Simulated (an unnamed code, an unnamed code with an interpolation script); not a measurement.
# Al2HgS4 (I-4): quasiparticle bands by Wannier interpolation

Wanted: quasiparticle gap and band widths of Al2HgS4 (I-4) over the whole zone.

Calculated with the unnamed code; LDA, Wannier functions and G0W0, plane waves, PAW.

### 1. The starting structure

It takes space group I-4 (No. 82, tetragonal). Conventional cell: a = 5.488 Å, b = 5.488 Å, c = 10.260 Å, α = 90.00°, β = 90.00°, γ = 90.00°. Nearest to Al lie 4 S at 2.27 Å. Al has 4 S at 2.33 Å nearest. Hg has 4 S at 2.52 Å nearest. Nearest to S lie 2 Al at 2.27 to 2.33 Å and 1 Hg at 2.52 Å. Farther neighbours and most contacts between anions are not listed.

The cell and positions come from the Crystallography Open Database and are kept as given unless a step says otherwise. Spin-orbit coupling is left out unless a step names it.

### 2. LDA bands

The cheap functional maps the bands first; the places of the edges decide which points the dearer methods must see.

This step: DFT, LDA, plane waves, PAW; PAW set soft_1.

The input, input.yaml:

```yaml
crystal:
  lattice:
    - [-2.744, 2.744, 5.13]
    - [2.744, -2.744, 5.13]
    - [2.744, 2.744, -5.13]
  atoms:
    - { symbol: Al, position: [0.5, 0.5, 0.0] }
    - { symbol: Al, position: [0.75, 0.25, 0.5] }
    - { symbol: Hg, position: [0.0, 0.0, 0.0] }
    - { symbol: S, position: [0.397, 0.417, 0.54] }
    - { symbol: S, position: [0.583, 0.123, 0.98] }
    - { symbol: S, position: [0.877, 0.857, 0.46] }
    - { symbol: S, position: [0.143, 0.603, 0.02] }
kpoints:
  mp_grid: { grid: [4, 4, 4] }
  band_path:
    path:
      - [[0.0, 0.0, 0.0], [0.0, 0.0, 0.5], [0.25, 0.25, 0.25], [0.0, 0.5, 0.0], [0.0, 0.0, 0.0], [0.5, 0.5, -0.5], [0.32152757, 0.67847243, -0.32152757]]
      - [[-0.32152757, 0.32152757, 0.32152757], [0.0, 0.0, 0.0]]
      - [[0.0, 0.0, 0.5], [-0.14305515, 0.14305515, 0.5]]
      - [[0.5, 0.5, -0.14305515], [0.5, 0.5, -0.5]]
    npoints: 10
hamiltonian:
  xc: lda
  pseudopotentials: { kind: paw, paw: { folder: soft_1 }, xc_functional: pbe }
scf:
  occupations: { method: fermi_dirac, width: 0.02 }
  n_extra_bands: 82
output:
  eigenvalues: true
  forces: true
  stress: true
  fatbands: true
  write_density: true
  write_potential: true
  elf: true
  volumetric_format: npy
```

On the command line:

```
$ dft run input.yaml --threads 2 --pin off --max-ram 92160MiB --backend cuda --events-out ev --progress --plain --runs-dir out --devices 1 --max-vram 13GiB
```

Numbers of over 12 decimals in the logs are rounded to 6 here.

The log of the run:

```text
scf.n_extra_bands = 82 over 25 filled bands (N_el = 50.0): the run solves 107 bands
GPUs: using 1 of 1 available (devices: 1).
Engine: dft, x86_64-unknown-linux-gnu
Pseudopotentials: kind: paw
Pseudopotential: Al, paw, valence charge 3, recommended cutoff 420 eV (normal), soft_1/Al.paw
Pseudopotential: Hg, paw, valence charge 20, recommended cutoff 420 eV (normal), soft_1/Hg.paw
Pseudopotential: S, paw, valence charge 6, recommended cutoff 420 eV (normal), soft_1/S.paw
Functional definition: SPW92
  exchange = slater_x
  correlation = pw_c
device memory: the entry about to start is reckoned to put 4.2 GiB on a device that reports 43.9 GiB free (of which the cap on the GPU budget leaves the run 13.0 GiB)
GPU FFT provider: cuFFT
GPU libraries: cuBLAS 13.8.2, cuFFT 12.4.0, cuSOLVER 12.3.4
Crystal: 7 atoms, lattice volume = 154.506 Å³
Basis set: ecut = 420 eV, 3001 PW (Γ)
Bands: 107, of which v1, the nominal top of the filled ones, is band 25 counted from 1 (24 counted from 0)
Symmetry: 4 space group operations
Space group: I-4 (ITA 82), of the structure as read, at distance tolerance 5.4e-5 Å
k-points: 14 of 64 (time reversal used)
Non-local potential: Al, projectors of the file, l = 0: 2, l = 1: 2, l = 2: 1
Non-local potential: Hg, projectors of the file, l = 0: 3, l = 1: 2, l = 2: 2, l = 3: 1
Non-local potential: S, projectors of the file, l = 0: 2, l = 1: 2, l = 2: 1
PAW form: soft (Blöchl's): semilocal exchange-correlation on the pseudo side does not see the compensation charge
PAW frozen core: Al, regenerated for the run's functional, and the local potential with it (the file was generated under x = pbe(κ = 0.804, μ = 0.219515), c = pbe(β = 0.066725))
PAW frozen core: Hg, regenerated for the run's functional, and the local potential with it (the file was generated under x = pbe(κ = 0.804, μ = 0.219515), c = pbe(β = 0.066725))
PAW frozen core: S, regenerated for the run's functional, and the local potential with it (the file was generated under x = pbe(κ = 0.804, μ = 0.219515), c = pbe(β = 0.066725))
PAW one-centre angular grid: Al, 110 points (default); XC on 64 Gauss nodes
PAW one-centre angular grid: Hg, 590 points (default); XC on 64 Gauss nodes
PAW one-centre angular grid: S, 110 points (default); XC on 64 Gauss nodes
Initial density: superposition of atomic densities (chi_scale 0.1, normalization cell, long waves kept (reshape's long-wave potential 0.03 eV rms))
Initial wavefunctions: pseudopotential atomic-orbital guess
GPU buffer pool allocated for 91125 grid points (all kernels)
GPU transforms: local potential and band sums: pruned to the plane-wave sphere, on 45×45×45
Functional: x = slater, c = lda
SCF iter   1: F=—  HF=-18034.394297 eV  |F-HF|=—  |Δ(HF+E_count)|=         —  Δρ=3.41e-2  dr2=1.92e0  ethr=3.10e-3  ⟨swp⟩=5.0  Hψ=6641  notcnv=0  defer=914
preconditioner: auto → Resta (q_TF=auto, 2.261 Å⁻¹)  ε∞=1.6  [insulator: Δε(μ)=2.277 eV  Ē_g=24.138 eV  σ=0.020 eV  W_gap=1.00  n_scr=30 (ndim 8)  ℏωp=19.4 eV  f_vac=0.000  D(μ)=0.00/eV (n_scr^D=0)  ε∞_Penn≈1.6]
SCF iter   2: F=—  HF=-18033.846863 eV  |F-HF|=—  |Δ(HF+E_count)|=   5.47e-1  Δρ=1.65e-2  dr2=4.27e-1  ethr=3.10e-3  ⟨swp⟩=1.0  Hψ=1736  notcnv=0  defer=981
SCF iter   3: F=—  HF=-18033.723581 eV  |F-HF|=—  |Δ(HF+E_count)|=   1.23e-1  Δρ=2.76e-3  dr2=1.13e-2  ethr=8.54e-4  ⟨swp⟩=2.0  Hψ=682  notcnv=0  defer=1057
SCF iter   4: F=—  HF=-18033.721364 eV  |F-HF|=—  |Δ(HF+E_count)|=   2.22e-3  Δρ=5.93e-4  dr2=4.11e-4  ethr=2.26e-5  ⟨swp⟩=2.0  Hψ=2027  notcnv=0  defer=1057
SCF iter   5: F=—  HF=-18033.721605 eV  |F-HF|=—  |Δ(HF+E_count)|=   2.41e-4  Δρ=1.39e-4  dr2=3.51e-5  ethr=8.21e-7  ⟨swp⟩=2.1  Hψ=691  notcnv=0  defer=1057
SCF iter   6: F=—  HF=-18033.721450 eV  |F-HF|=—  |Δ(HF+E_count)|=   1.56e-4  Δρ=2.30e-5  dr2=1.58e-6  ethr=7.01e-8  ⟨swp⟩=2.1  Hψ=696  notcnv=0  defer=1057
SCF iter   7: F=-18033.721450 eV  HF=-18033.721450 eV  |F-HF|=7.78e-9  |Δ(HF+E_count)|=   1.83e-7  Δρ=5.46e-6  dr2=4.59e-8  ethr=2.00e-10  ⟨swp⟩=21.4  Hψ=13882  notcnv=0
SCF 1 converged in 7 iterations: F = -18033.721450 eV  dr2 = 4.59e-8
[...]
device memory: the entry about to start is reckoned to put 3.4 GiB on a device that reports 44.3 GiB free (of which the cap on the GPU budget leaves the run 13.0 GiB)
NSCF: frozen V_eff on 94 k-points
SCF converged after 7 iterations
Free energy (F): -18033.721450 eV
Harris-Foulkes:  -18033.721450 eV  (|F-HF|=7.78e-9)
Internal energy: -18033.721450 eV  (E = F + TS)
E sigma→0 (E₀):  -18033.721450 eV
Fermi energy:    5.973446 eV
--- Per-component energies (eV) ---
  E_band       = -557.745191
  E_kinetic    = 1043.417817
  E_local      = -4601.140142  (includes V_loc(G=0)·N_el)
  E_nonlocal   = 253.063465
  E_hartree    = 1946.704523
  E_xc         = -635.291902
  E_vxc        = -638.530078  (∫ρ·V_xc dr)
  E_paw        = -12864.104083  (= ΣΔE_a)
  E_vpaw       = -507.960084  (= ΣTr[D̂ρ^β])
  E_aug_tail   = 0.000388  (compensation charges beyond the density's cutoff)
  E_ewald      = -3177.671886
  E_core_change = 1.300369  (= ΣΔE_core)
  E_smearing   = -0.000000  (= −TS)
  E_closure    = 0.000000  (closes the sum)
  Σ components = -18033.721450   (vs F -18033.721450, Δ=0.00e0)
--- Forces (eV/Å), atoms counted from 1 ---
  atom   1  Al     0.00000000     0.00000000     0.00000000
  atom   2  Al    -0.00000000    -0.00000000     0.00000000
  atom   3  Hg    -0.00000000    -0.00000000     0.00000000
  atom   4  S     -0.40335449     0.52404744     0.20362762
  atom   5  S      0.52404744     0.40335449    -0.20362762
  atom   6  S      0.40335449    -0.52404744     0.20362762
  atom   7  S     -0.52404744    -0.40335449    -0.20362762
  max |Σ_I F_I| component: 2.78e-17 eV/Å
--- Stress (GPa, compression-positive) ---
       -3.962271      -0.000000      -0.000000
        0.000000      -3.962271      -0.000000
       -0.000000      -0.000000      -2.771075
  P = ⅓ Tr σ = -3.5652 GPa (-35.652 kbar)
--- Band table (eV; the first three rows and the last of 14) ---
  k-point 0: bands = [... 21 lower, 3.4623, 4.8773, 4.9514, 4.9514, 6.9780, 8.2393, 8.6734, 10.5920, ... 78 higher]
  k-point 1: bands = [... 21 lower, 3.8534, 4.0622, 4.5723, 4.8606, 8.1613, 8.9193, 9.6439, 10.2346, ... 78 higher]
  k-point 2: bands = [... 21 lower, 4.4246, 4.4568, 4.7400, 4.8527, 7.5430, 8.7635, 9.7371, 10.0816, ... 78 higher]
  k-point 13: bands = [... 21 lower, 3.8952, 4.0031, 4.3512, 4.3512, 7.7969, 8.3622, 8.3622, 9.0581, ... 78 higher]
```

It took 25 s on 1 × NVIDIA H100 80GB HBM3 (shared by 6 runs) with 2 threads of AMD EPYC 7R13 (Zen 3), shared host; peak memory 1 GiB.

The column dr2 measures how far the density is from self-consistency, as an energy; F and HF (Harris–Foulkes) agree once it is small.

This step gave:

```yaml
pressure: -3.565 GPa
filled_bands: 25
gap: 2.027 eV
valence_top_at: Γ
conduction_bottom_at: Γ
least_direct_gap: 2.027 eV
```

The gap is direct, at Γ.

Electronic bands along the path, in eV, zero at the top of the highest nominally filled band:

| point | band 22 | band 23 | band 24 | band 25 | band 26 | band 27 | band 28 | band 29 |
| --- | --- | --- | --- | --- | --- | --- | --- | --- |
| Γ | -1.49 | -0.07 | 0.00 | 0.00 | 2.03 | 3.29 | 3.72 | 5.64 |
| halfway | -1.10 | -0.89 | -0.38 | -0.09 | 3.21 | 3.97 | 4.69 | 5.28 |
| X | -0.53 | -0.49 | -0.21 | -0.10 | 2.59 | 3.81 | 4.79 | 5.13 |
| halfway | -0.55 | -0.50 | -0.32 | -0.19 | 2.71 | 3.91 | 4.70 | 5.15 |
| P | -0.58 | -0.51 | -0.43 | -0.27 | 2.83 | 4.03 | 4.61 | 5.16 |
| halfway | -0.94 | -0.72 | -0.41 | -0.25 | 3.35 | 4.26 | 4.64 | 5.22 |
| N | -1.16 | -0.92 | -0.61 | -0.18 | 3.93 | 4.57 | 4.78 | 5.10 |
| halfway | -1.19 | -0.91 | -0.33 | -0.07 | 3.09 | 4.02 | 4.30 | 4.85 |
| Γ | -1.49 | -0.07 | 0.00 | 0.00 | 2.03 | 3.29 | 3.72 | 5.64 |
| halfway | -1.23 | -0.68 | -0.34 | -0.34 | 2.71 | 3.66 | 4.00 | 4.33 |
| M | -1.06 | -0.95 | -0.60 | -0.60 | 2.85 | 3.41 | 3.41 | 4.11 |
| halfway | -1.18 | -0.84 | -0.65 | -0.34 | 3.16 | 3.53 | 3.66 | 4.43 |
| S | -1.29 | -1.10 | -0.37 | -0.12 | 3.68 | 3.97 | 4.31 | 5.02 |
| jump to S0 | -1.29 | -1.10 | -0.37 | -0.12 | 3.68 | 3.97 | 4.31 | 5.02 |
| halfway | -1.24 | -0.82 | -0.47 | -0.16 | 3.39 | 4.27 | 4.55 | 5.21 |
| Γ | -1.49 | -0.07 | 0.00 | 0.00 | 2.03 | 3.29 | 3.72 | 5.64 |
| jump to X | -0.53 | -0.49 | -0.21 | -0.10 | 2.59 | 3.81 | 4.79 | 5.13 |
| halfway | -0.56 | -0.50 | -0.32 | -0.09 | 2.69 | 3.87 | 4.89 | 5.19 |
| R | -0.63 | -0.52 | -0.48 | -0.15 | 2.93 | 4.02 | 4.91 | 5.17 |
| jump to G | -0.63 | -0.52 | -0.48 | -0.15 | 2.93 | 4.02 | 4.91 | 5.17 |
| halfway | -0.90 | -0.74 | -0.61 | -0.41 | 3.20 | 3.81 | 3.95 | 4.39 |
| M | -1.06 | -0.95 | -0.60 | -0.60 | 2.85 | 3.41 | 3.41 | 4.11 |

ELF in the ac plane of the conventional cell at fractional y = 0.000, with atoms of Al and Hg within 0.2 Å of it. It is the smooth field of the valence electrons, not physical close to the nuclei.

Values, 24 rows by 15 columns, each cell a mean:
```
0.61 0.49 0.38 0.24 0.15 0.08 0.04 0.02 0.03 0.06 0.11 0.20 0.31 0.45 0.56
0.44 0.39 0.29 0.22 0.20 0.17 0.11 0.08 0.10 0.15 0.19 0.21 0.25 0.35 0.43
0.28 0.25 0.22 0.24 0.31 0.33 0.28 0.21 0.24 0.32 0.33 0.27 0.22 0.23 0.27
0.13 0.13 0.16 0.25 0.39 0.47 0.41 0.29 0.35 0.47 0.43 0.31 0.19 0.14 0.13
0.04 0.05 0.09 0.18 0.33 0.41 0.27 0.11 0.17 0.37 0.39 0.23 0.12 0.06 0.04
0.02 0.03 0.07 0.15 0.28 0.26 0.08 0.22 0.07 0.16 0.29 0.19 0.09 0.04 0.02
0.04 0.08 0.17 0.29 0.43 0.43 0.16 0.12 0.10 0.31 0.45 0.34 0.21 0.11 0.05
0.09 0.19 0.36 0.49 0.61 0.65 0.47 0.21 0.32 0.60 0.65 0.55 0.42 0.26 0.12
0.20 0.35 0.52 0.59 0.62 0.61 0.47 0.30 0.38 0.56 0.63 0.61 0.56 0.44 0.24
0.28 0.50 0.64 0.62 0.55 0.43 0.27 0.16 0.21 0.37 0.51 0.60 0.65 0.59 0.36
0.11 0.34 0.57 0.52 0.36 0.22 0.11 0.05 0.07 0.16 0.30 0.46 0.57 0.48 0.18
0.19 0.08 0.29 0.30 0.17 0.08 0.03 0.02 0.02 0.06 0.13 0.26 0.34 0.18 0.07
0.12 0.16 0.37 0.34 0.20 0.09 0.03 0.01 0.02 0.07 0.16 0.29 0.40 0.27 0.07
0.21 0.46 0.64 0.59 0.46 0.29 0.10 0.03 0.06 0.22 0.39 0.54 0.63 0.58 0.29
0.29 0.49 0.67 0.72 0.68 0.54 0.22 0.04 0.11 0.41 0.64 0.71 0.70 0.58 0.36
0.16 0.34 0.58 0.71 0.73 0.59 0.25 0.05 0.12 0.46 0.70 0.74 0.66 0.45 0.21
0.07 0.18 0.39 0.52 0.53 0.39 0.16 0.03 0.07 0.28 0.49 0.55 0.47 0.28 0.10
0.03 0.06 0.12 0.17 0.16 0.11 0.05 0.02 0.03 0.07 0.12 0.15 0.14 0.08 0.04
0.02 0.03 0.05 0.08 0.10 0.09 0.05 0.02 0.03 0.06 0.08 0.08 0.06 0.04 0.02
0.06 0.08 0.13 0.24 0.31 0.27 0.12 0.04 0.07 0.21 0.30 0.27 0.17 0.09 0.07
0.19 0.17 0.19 0.31 0.43 0.38 0.17 0.05 0.09 0.29 0.43 0.38 0.24 0.17 0.18
0.35 0.29 0.23 0.24 0.30 0.27 0.12 0.04 0.07 0.21 0.32 0.28 0.23 0.26 0.33
0.50 0.44 0.32 0.22 0.17 0.11 0.05 0.02 0.03 0.09 0.16 0.20 0.27 0.40 0.48
0.69 0.52 0.40 0.25 0.14 0.06 0.02 0.01 0.02 0.04 0.10 0.20 0.33 0.47 0.62
```
Columns run along a (5.5 Å), rows up along c (10.3 Å), edges of the conventional cell, whose origin can differ from the input's. Atoms in or near the plane, at fractional coordinates: Al at (0.00, 0.50), Al at (0.50, 0.75), Hg at (0.00, 0.00).

Electrostatic potential energy in the ac plane of the conventional cell at fractional y = 0.000, with atoms of Al and Hg within 0.2 Å of it. With pseudopotentials it is smooth inside the atoms' cores, unlike the true potential.

Ten even steps from '_' (-29 eV) to '@' (12 eV), each cell a mean:
```
____--%%@@@@@@@@@@@@@@%%++____
..::**%%@@@@@@@@@@@@@@@@##==..
####%%@@@@@@@@%%%%@@@@@@@@%%##
@@@@@@@@%%%%##****##%%@@@@@@@@
@@@@@@@@%%**==++==++##%%@@@@@@
@@@@@@@@##==**@@%%==**%%@@@@@@
@@@@@@@@%%++++%%##==##%%@@@@@@
@@@@@@@@%%##++====**%%%%@@@@@@
%%%%%%@@@@%%%%####%%%%@@@@%%%%
**##%%%%@@@@@@@@@@@@@@@@%%##**
++==**%%@@@@@@@@@@@@@@%%##++++
@@**++%%@@@@@@@@@@@@@@%%**==%%
%%++++%%@@@@@@@@@@@@@@%%**==##
==++##%%@@@@@@@@@@@@@@%%%%**==
##%%%%%%@@@@@@@@@@@@@@%%%%%%##
@@@@@@@@@@@@@@@@@@@@@@@@@@@@@@
@@@@@@@@@@@@@@@@@@@@@@@@@@@@@@
@@@@@@@@@@@@@@@@@@@@@@@@@@@@@@
@@@@@@@@@@@@@@@@@@@@@@@@@@@@@@
@@@@@@@@@@@@@@@@@@@@@@@@@@@@@@
%%@@@@@@@@@@@@@@@@@@@@@@@@@@%%
==**%%@@@@@@@@@@@@@@@@@@%%##++
__..++%%@@@@@@@@@@@@@@%%##::__
____::##@@@@@@@@@@@@@@%%++____
```
Columns run along a (5.5 Å; values clipped at the 3rd and 97th percentile), rows up along c (10.3 Å), edges of the conventional cell, whose origin can differ from the input's. Atoms in or near the plane, at fractional coordinates: Al at (0.00, 0.50), Al at (0.50, 0.75), Hg at (0.00, 0.00).

(Part 1 of 3 ends here.)

[Paths, hosts, dates, memory and timing lines, banners, echoed tables and standing remarks are left out of the program output.]

[Logs are printed without paths, hosts, clocks, repeated set-up lines and the standing remarks that a program may print on its own settings, such as how far it seeks lower states.]

[Runs of the session that timed out or met a known fault of the program may be left out.]

[Hosts, paths, dates, database ids (printed as entryN), source tags and the programs' standing remarks are cut or masked in the printed files.]
